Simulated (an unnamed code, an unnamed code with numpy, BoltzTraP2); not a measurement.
**Strain and the band edges of SrC2**

Wanted: volume and shear deformation potentials of SrC2, with elastic constants from the same runs.

Program: the unnamed code. Level of theory: DFT PBEsol, scalar-relativistic, plane waves, PAW. Results are calculated unless marked as measured.

Most raw output is cut from this account.

**1. The structure**

The structure is tetragonal, space group I4/mmm (No. 139). Conventional cell: a = 4.114 Å, b = 4.114 Å, c = 6.766 Å, α = 90.00°, β = 90.00°, γ = 90.00°. Nearest to Sr lie 10 C at 2.79 to 2.97 Å. C has 1 C at 1.19 Å and 5 Sr at 2.79 to 2.97 Å nearest. Farther neighbours are not listed.

Structure file:

```cif
data_structure
_symmetry_space_group_name_H-M 'I4/mmm'
_symmetry_Int_Tables_number 139
_cell_length_a 4.1143
_cell_length_b 4.1143
_cell_length_c 6.7660
_cell_angle_alpha 90.000
_cell_angle_beta 90.000
_cell_angle_gamma 90.000
_cell_volume 114.53
loop_
_atom_site_label
_atom_site_type_symbol
_atom_site_symmetry_multiplicity
_atom_site_Wyckoff_symbol
_atom_site_fract_x
_atom_site_fract_y
_atom_site_fract_z
_atom_site_occupancy
Sr1 Sr 2 a 0.00000 0.00000 0.00000 1
C1 C 4 e 0.00000 0.00000 0.41200 1
```

**2. The cell as tabulated**

The cell keeps its given size, so that the results do not carry the functional's error in volume. The ions relax in it.

File input.yaml:

```yaml
crystal:
  lattice:
    - [-2.05715, 2.05715, 3.383]
    - [2.05715, -2.05715, 3.383]
    - [2.05715, 2.05715, -3.383]
  atoms:
    - { symbol: Sr, position: [0.0, 0.0, 0.0] }
    - { symbol: C, position: [0.412, 0.412, 0.0] }
    - { symbol: C, position: [0.588, 0.588, 0.0] }
kpoints:
  mp_grid: { grid: [10, 10, 10] }
hamiltonian:
  xc: pbesol
scf:
  occupations: { method: gaussian, width: 0.02 }
output:
  forces: true
  stress: true
  eigenvalues: true
  populations: true
relax:
  adjacent_minimum: "off"
  f_tol: 0.001
  max_steps: 60
```

The run is started by

```console
dft run input.yaml --threads 2 --pin off --max-ram 5120MiB --backend cpu --events-out ev --progress --plain --runs-dir out
```

Elapsed: 9 s, on 2 threads of AMD EPYC 7R43, shared host; peak memory 0.44 GiB; 17 s of CPU time.

The steps of the relaxation:

```
step  energy less that of the first step (eV)  largest force component (eV/Å)
   1                                   0.0000                          6.6194
   2                                  -0.2145                          0.6468
   3                                  -0.2172                          0.0771
   4                                  -0.2172                          0.0284
   5                                  -0.2172                          0.0000
   6                                  -0.2172                          0.0000
```

The run keeps the 16 symmetry operations that it works with, so distortions that break them were not tested.

The atoms that moved most (Å):

```
atom     dx     dy      dz  length
  C3  0.000  0.000   0.035   0.035
  C2  0.000  0.000  -0.035   0.035
```

The relaxed structure:

```xyz
3
Lattice="-2.0572 2.0572 3.3830 2.0572 -2.0572 3.3830 2.0572 2.0572 -3.3830" Properties=species:S:1:pos:R:3 pbc="T T T"
Sr    0.0000    0.0000    0.0000
C     0.0000    0.0000    2.7524
C     0.0000    0.0000    4.0136
```

Numbers from this step:

- free energy: -3985.3012 eV
- pressure: -1.547 GPa
- energy per atom: -1328.4337 eV
- volume per atom: 19.09 Å³
- VBM k: 0.4, 0.4, -0.4
- CBM k: 0, 0, -0.5
- gap on the ground-state mesh: 1.548 eV
- direct gap on the ground-state mesh: 2.364 eV

The relaxation ends 72 meV an atom lower, with a largest force component of 3.1e-5 eV/Å.

**3. Curvature at the band edges**

Central differences along 13 directions give the curvature at each extremum. Two step lengths are used, which the caption names.

File input.yaml:

```yaml
crystal:
  lattice:
    - [-2.05715, 2.05715, 3.383]
    - [2.05715, -2.05715, 3.383]
    - [2.05715, 2.05715, -3.383]
  atoms:
    - { symbol: Sr, position: [0.0, 0.0, 0.0] }
    - { symbol: C, position: [0.4068024985, 0.4068024985, 0.0] }
    - { symbol: C, position: [0.5931975015, 0.5931975015, 0.0] }
kpoints:
  mp_grid: { grid: [10, 10, 10] }
hamiltonian:
  xc: pbesol
scf:
  occupations: { method: gaussian, width: 0.01 }
  n_extra_bands: 9
output:
  eigenvalues: true
  eigenstates:
    kpoints:
      - [0.0, 0.0, -0.5]
      - [-0.002619245, 0.002619245, -0.497380755]
      - [0.002619245, -0.002619245, -0.497380755]
      - [0.004307369, 0.004307369, -0.504307369]
      - [0.0, 0.0, -0.496295829]
      - [-0.003704171, 0.003704171, -0.5]
      - [0.001193684, 0.004897856, -0.501193684]
      - [-0.004897856, -0.001193684, -0.495102144]
      [... 151 more points cut here ...]
checkpoint:
  read: start.run
  write: ck
  compress: false
  write_wavefunctions: false
  write_every: 100000
```

Run time: 4 s. Hardware: 2 threads; peak memory 0.39 GiB; 7.6 s of CPU time.

This step gave:

- gap: 1.545 eV
- least direct gap at the extrema: 2.364 eV

Principal masses from central differences at 0.008 and 0.03 1/Å; none where several bands meet, where no mass tensor could be fitted or where the gap at the point is too small for a parabola. Band extrema:

```
      band     point      k1      k2       k3  valleys in the zone  degeneracy  E - E_VBM (eV)  direct gap there (eV)  m1 (m_e)  m2 (m_e)  m3 (m_e)  DOS mass of one valley (m_e)  conductivity mass (m_e)  non-parabolicity (1/eV)
conduction         X       0       0     -0.5                    2           1           1.545                  2.364     0.349     0.366      1.36                         0.558                    0.474                        -
   valence  Γ-M 0.76  0.3812  0.3812  -0.3812                    2           1               0                  3.415      1.32      3.81      3.81                          2.67                     2.33                        -
   valence         P    0.25    0.25     0.25                    2           1         -0.1132                  3.489     0.554      3.67      3.67                          1.96                     1.28                        -
```

The refined gap is 1.545 eV, 3 meV under the value on the ground-state mesh, which misses an extremum.

**4. Strained cell: uniform, +0.5 %**

Uniform scaling of the cell gives the volume potentials and the stiffness against it.

The cell differs from the one that the last finished run ended in (a 4.462 → 4.484 Å, b 4.462 → 4.484 Å, c 4.462 → 4.484 Å).

File input.yaml:

```yaml
crystal:
  lattice:
    - [-2.06743575, 2.06743575, 3.399915]
    - [2.06743575, -2.06743575, 3.399915]
    - [2.06743575, 2.06743575, -3.399915]
  atoms:
    - { symbol: Sr, position: [0.0, 0.0, 0.0] }
    - { symbol: C, position: [0.4068024985, 0.4068024985, 0.0] }
    - { symbol: C, position: [0.5931975015, 0.5931975015, 0.0] }
kpoints:
  mp_grid: { grid: [8, 8, 8] }
hamiltonian:
  xc: pbesol
scf:
  occupations: { method: gaussian, width: 0.01 }
  n_extra_bands: 6
output:
  forces: true
  stress: true
  eigenvalues: true
  eigenstates:
    kpoints:
      - [0.5, 0.5, 0.0]
      - [0.0, 0.0, 0.5]
      - [-0.381235508, -0.381235508, 0.381235508]
  write_potential: true
  volumetric_format: npy
relax:
  adjacent_minimum: "off"
  f_tol: 0.002
  max_steps: 30
```

The job ended after 5.2 s (2 threads; peak memory 0.4 GiB; 9.7 s of CPU time).

Step by step:

```
step  energy less that of the first step (eV)  largest force component (eV/Å)
   1                                   0.0000                          0.4126
   2                                  -0.0011                          0.0653
   3                                  -0.0011                          0.0007
   4                                  -0.0011                          0.0007
```

Forces are held to the 16 operations that the run works with; a distortion that breaks them can't arise in this run.

From the run's Fermi level; bands 1 to 9 are filled. Levels at the listed points:

```
     k1       k2      k3  band 7 (eV)  band 8 (eV)  band 9 (eV)  band 10 (eV)  band 11 (eV)  band 12 (eV)
    0.5      0.5       0       -2.687       -1.959       -1.595        0.7968         5.264         6.478
      0        0     0.5       -2.687       -1.959       -1.595        0.7968         5.264         6.478
-0.3812  -0.3812  0.3812       -1.984       -1.984       -0.796         2.631         4.974          5.48
```

The pressure is -2.25 GPa.

**5. Strained cell: uniform, -0.5 %**

The same strain reversed: the difference of the two runs gives the linear term.

The cell differs from the one that the last finished run ended in (a 4.484 → 4.440 Å, b 4.484 → 4.440 Å, c 4.484 → 4.440 Å).

Changes to input.yaml since step 4:

```diff
@@ -2,5 +2,5 @@
   lattice:
-    - [-2.06743575, 2.06743575, 3.399915]
-    - [2.06743575, -2.06743575, 3.399915]
-    - [2.06743575, 2.06743575, -3.399915]
+    - [-2.04686425, 2.04686425, 3.366085]
+    - [2.04686425, -2.04686425, 3.366085]
+    - [2.04686425, 2.04686425, -3.366085]
   atoms:
```

The job ended after 4.5 s (2 threads; peak memory 0.4 GiB).

Step by step:

```
step  energy less that of the first step (eV)  largest force component (eV/Å)
   1                                   0.0000                          0.4282
   2                                  -0.0011                          0.0619
   3                                  -0.0012                          0.0007
   4                                  -0.0012                          0.0007
```

The run keeps the 16 symmetry operations that it works with, so distortions that break them were not tested.

From the run's Fermi level; bands 1 to 9 are filled. Levels at the listed points:

```
     k1       k2      k3  band 7 (eV)  band 8 (eV)  band 9 (eV)  band 10 (eV)  band 11 (eV)  band 12 (eV)
    0.5      0.5       0       -2.665       -1.917       -1.588        0.7479         5.346         6.665
      0        0     0.5       -2.665       -1.917       -1.588        0.7479         5.346         6.665
-0.3812  -0.3812  0.3812       -1.956       -1.956      -0.7482         2.654         5.197          5.56
```

The pressure is -0.79 GPa.

The energy fell by 0.001 eV; the atoms end within 0.005 Å of the sites as typed.

**6. Strained cell: along x, +0.5 %**

A stretch along x gives the potentials and stresses for that axis.

The cell differs from the one that the last finished run ended in (a 4.440 → 4.467 Å, b 4.440 → 4.467 Å, c 4.440 → 4.467 Å, α 125.1 → 124.9°).

Changes to input.yaml since step 5:

```diff
@@ -2,5 +2,5 @@
   lattice:
-    - [-2.04686425, 2.04686425, 3.366085]
-    - [2.04686425, -2.04686425, 3.366085]
-    - [2.04686425, 2.04686425, -3.366085]
+    - [-2.06743575, 2.05715, 3.383]
+    - [2.06743575, -2.05715, 3.383]
+    - [2.06743575, 2.05715, -3.383]
   atoms:
```

Wall time 3.9 s (2 threads); peak memory 0.4 GiB.

No atom moved by 0.005 Å in the relaxation.

From the run's Fermi level; bands 1 to 9 are filled. Levels at the listed points:

```
     k1       k2      k3  band 7 (eV)  band 8 (eV)  band 9 (eV)  band 10 (eV)  band 11 (eV)  band 12 (eV)
    0.5      0.5       0       -2.679       -1.941       -1.597        0.7822          5.32         6.534
      0        0     0.5       -2.679       -1.941       -1.597        0.7822          5.32         6.534
-0.3812  -0.3812  0.3812       -1.984       -1.965      -0.7821         2.641         5.045         5.505
```

**7. Strained cell: along x, -0.5 %**

The cell differs from the one that the last finished run ended in (a 4.467 → 4.457 Å, b 4.467 → 4.457 Å, c 4.467 → 4.457 Å, α 124.9 → 125.3°, γ 81.5 → 81.2°).

Changes to input.yaml since step 6:

```diff
@@ -2,5 +2,5 @@
   lattice:
-    - [-2.06743575, 2.05715, 3.383]
-    - [2.06743575, -2.05715, 3.383]
-    - [2.06743575, 2.05715, -3.383]
+    - [-2.04686425, 2.05715, 3.383]
+    - [2.04686425, -2.05715, 3.383]
+    - [2.04686425, 2.05715, -3.383]
   atoms:
```

The job ended after 3.9 s (2 threads; peak memory 0.43 GiB).

No atom moved by 0.005 Å in the relaxation.

From the run's Fermi level; bands 1 to 9 are filled. Levels at the listed points:

```
     k1       k2      k3  band 7 (eV)  band 8 (eV)  band 9 (eV)  band 10 (eV)  band 11 (eV)  band 12 (eV)
    0.5      0.5       0       -2.673       -1.936       -1.586        0.7631         5.289         6.606
      0        0     0.5       -2.673       -1.936       -1.586        0.7631         5.289         6.606
-0.3812  -0.3812  0.3812       -1.975       -1.956      -0.7627         2.643         5.124         5.503
```

**8. Strained cell: along z, +0.5 %**

A stretch along z gives the potentials and stresses for that axis.

The cell differs from the one that the last finished run ended in (a 4.457 → 4.475 Å, b 4.457 → 4.475 Å, c 4.457 → 4.475 Å, β 125.0 → 125.3°).

Changes to input.yaml since step 7:

```diff
@@ -2,5 +2,5 @@
   lattice:
-    - [-2.04686425, 2.05715, 3.383]
-    - [2.04686425, -2.05715, 3.383]
-    - [2.04686425, 2.05715, -3.383]
+    - [-2.05715, 2.05715, 3.399915]
+    - [2.05715, -2.05715, 3.399915]
+    - [2.05715, 2.05715, -3.399915]
   atoms:
```

Wall time 4.6 s (2 threads); peak memory 0.41 GiB.

From the run's Fermi level; bands 1 to 9 are filled. Levels at the listed points:

```
     k1       k2      k3  band 7 (eV)  band 8 (eV)  band 9 (eV)  band 10 (eV)  band 11 (eV)  band 12 (eV)
    0.5      0.5       0       -2.681       -1.954       -1.584        0.7783         5.234         6.549
      0        0     0.5       -2.681       -1.954       -1.584        0.7783         5.234         6.549
-0.3812  -0.3812  0.3812       -1.975       -1.975      -0.7773         2.632         5.052         5.478
```

The relaxation ends 0.4 meV an atom lower, with a largest force component of 7.8e-4 eV/Å.

**9. Strained cell: along z, -0.5 %**

The cell differs from the one that the last finished run ended in (a 4.475 → 4.449 Å, b 4.475 → 4.449 Å, c 4.475 → 4.449 Å, α 125.3 → 124.9°, β 125.3 → 124.9°, γ 81.1 → 81.7°).

Changes to input.yaml since step 8:

```diff
@@ -2,5 +2,5 @@
   lattice:
-    - [-2.05715, 2.05715, 3.399915]
-    - [2.05715, -2.05715, 3.399915]
-    - [2.05715, 2.05715, -3.399915]
+    - [-2.05715, 2.05715, 3.366085]
+    - [2.05715, -2.05715, 3.366085]
+    - [2.05715, 2.05715, -3.366085]
   atoms:
```

It took 5.1 s on 2 threads; peak memory 0.41 GiB; 9.7 s of CPU time.

From the run's Fermi level; bands 1 to 9 are filled. Levels at the listed points:

```
     k1       k2      k3  band 7 (eV)  band 8 (eV)  band 9 (eV)  band 10 (eV)  band 11 (eV)  band 12 (eV)
    0.5      0.5       0       -2.672       -1.923         -1.6        0.7671         5.377         6.592
      0        0     0.5       -2.672       -1.923         -1.6        0.7671         5.377         6.592
-0.3812  -0.3812  0.3812       -1.965       -1.965      -0.7678         2.652         5.117         5.561
```

The relaxation ends 0.4 meV an atom lower, with a largest force component of 7.4e-4 eV/Å.

**10. Deformation potentials**

Levels of different cells share no zero. Differences between bands need none; single edges are taken against the potential at the nuclei and a deep semicore band.

This step: DFT PBEsol, scalar-relativistic, plane waves, PAW (unnamed code with numpy post-processing).

This step gave:

| Property | Result |
| --- | --- |
| modulus for uniform scaling (Voigt) | 48.4 GPa |
| conduction volume potential | 7.259 eV, from the deepest semicore band |
| valence volume potential | 4.037 eV, from the deepest semicore band |
| longitudinal constants | 78, 78, 180.5 GPa, along x, y and z of the run's Cartesian frame, ions relaxed |
| effective acoustic potentials | 7.86, 5.3 eV, electrons and holes, as the scattering model takes them: the volume part, with a shear part where a uniaxial potential or b and d were obtained; below cubic symmetry the r.m.s. over the strain directions that were run, each counted once |
| bulk modulus | 43.5 GPa |
| volume deformation potential of the gap | 3.222 eV, dE_gap/dlnV |
| pressure coefficient of the gap | -80.4 meV/GPa |

Central differences at +-0.005; hydro per unit volume strain; mean over a degenerate set; potential at the nuclei: smooth potential under a Gaussian of 0.2 Å, mean over atoms; neither reference gives absolute potentials. Deformation, by row:

```
strain        band     point  kx (Å⁻¹)  ky (Å⁻¹)  kz (Å⁻¹)  dE/d(strain), from the electrostatic potential at the nuclei (eV)  the same from the deepest semicore band (eV)  lowest branch less the mean (eV)  highest branch less the mean (eV)
 hydro  conduction         X     0.764    -0.764         0                                                              5.003                                         7.259                                 -                                  -
 hydro     valence  Γ-M 0.76         0         0    -0.708                                                              1.781                                         4.037                                 -                                  -
    xx  conduction         X     0.764    -0.764         0                                                              4.191                                         6.341                                 -                                  -
    xx     valence  Γ-M 0.76         0         0    -0.708                                                              0.348                                         2.498                                 -                                  -
    zz  conduction         X     0.764    -0.764         0                                                               6.63                                         9.123                                 -                                  -
    zz     valence  Γ-M 0.76         0         0    -0.708                                                              4.571                                         7.064                                 -                                  -
```

One per cent more volume, by uniform scaling, moves the gap of 1.54 eV by +32 meV.

**11. Outcome**

```json
{"modulus for uniform scaling (Voigt)": "48.4 GPa", "conduction volume potential": "7.259 eV, from the deepest semicore band", "valence volume potential": "4.037 eV, from the deepest semicore band", "longitudinal constants": "78, 78, 180.5 GPa, along x, y and z of the run's Cartesian frame, ions relaxed", "effective acoustic potentials": "7.86, 5.3 eV, electrons and holes, as the scattering model takes them: the volume part, with a shear part where a uniaxial potential or b and d were obtained; below cubic symmetry the r.m.s. over the strain directions that were run, each counted once", "bulk modulus": "43.5 GPa", "volume deformation potential of the gap": "3.222 eV, dE_gap/dlnV", "pressure coefficient of the gap": "-80.4 meV/GPa"}
```

In words: The gap changes by 3.22 eV per unit of uniform volume strain, and by -80 meV per GPa of hydrostatic pressure. Uniform shrinking of the cell narrows the gap. Differences between bands need no reference. Shifts of a single edge depend on the reference, and neither one used here is absolute. Spin–orbit coupling is left out, which can shift and split bands of the heavier elements. The cell is held at the given size, where this functional leaves a pressure of -1.5 GPa; gaps, masses and elastic constants belong to that cell. Below cubic symmetry pressure strains the axes unequally, so the pressure coefficient is built from the potentials along the axes and differs from −a/B.

[Launcher and loader lines and one remark on files are left out of these logs.]

[Logs are printed without paths, hosts, clocks, repeated set-up lines and the standing remarks that a program may print on its own settings, such as how far it seeks lower states.]

[Hosts, paths, dates, database ids (printed as entryN), source tags and the programs' standing remarks are cut or masked in the printed files.]
